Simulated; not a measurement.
In doubt: masses and optical values from hybrid runs of this build are listed as unsure, which bears on the screening that GW takes from such a start; one-shot GW on d or f shells is unsure, so the values of those runs are not to be relied on.

Rows from a G0W0 calculation on AgSbO3 (Fd-3m) (G0W0 on PBE0, plane waves, PAW; 2×2×2 mesh, 420 empty bands, screening to 78 eV), in eV. Spin-orbit coupling is left out.

| row | k | band | start | Σx | Σc at the solution | Vxc |
| --- | --- | --- | --- | --- | --- | --- |
| A | Γ | v1 | 8.017 | -31.646 | 4.684 | -27.369 |
| B | (0.000, 0.000, -0.500) | v1 | 8.030 | -31.384 | 4.672 | -27.140 |
| C | (0.000, 0.000, -0.500) | c2 | 13.284 | -11.672 | -3.072 | -15.191 |
| D | (0.000, 0.000, -0.500) | c1 | 13.174 | -10.908 | -3.289 | -14.647 |
| E | Γ | c1 | 10.984 | -12.875 | -3.227 | -16.581 |
| F | Γ | c2 | 13.243 | -4.349 | -3.435 | -7.699 |

Question: Give the quasiparticle energies and the shift of each level.

The quasiparticle equation reads E = start + Σx + Σc(E) − Vxc.

| row | E (eV) | shift (eV) |
| --- | --- | --- |
| A | 8.425 | +0.408 |
| B | 8.457 | +0.428 |
| C | 13.730 | +0.446 |
| D | 13.623 | +0.449 |
| E | 11.463 | +0.480 |
| F | 13.158 | −0.085 |

The gap over the computed points goes from 2.95 eV to 3.01 eV.

Limits: not at the basis limit; d shell near the gap, gap tends to lie low; no spin-orbit coupling; coarse k mesh.

Run time: 18 s on 1 × NVIDIA GB200 (shared by up to 2 runs) with 24 threads of Arm Neoverse V2, shared host (G0W0, PBE0, AgSbO3, 20 atoms, k-mesh 2×2×2, cutoff 420 eV, 420 empty bands, screening cutoff 78 eV, contour deformation).

[Runs of the session that timed out or met a known fault of the program may be left out.]

[Cells called generated may have been cut or substituted from an entry of the Crystallography Open Database or the Materials Project.]

[Hosts, paths, dates, database ids (printed as entryN), source tags and the programs' standing remarks are cut or masked in the printed files.]
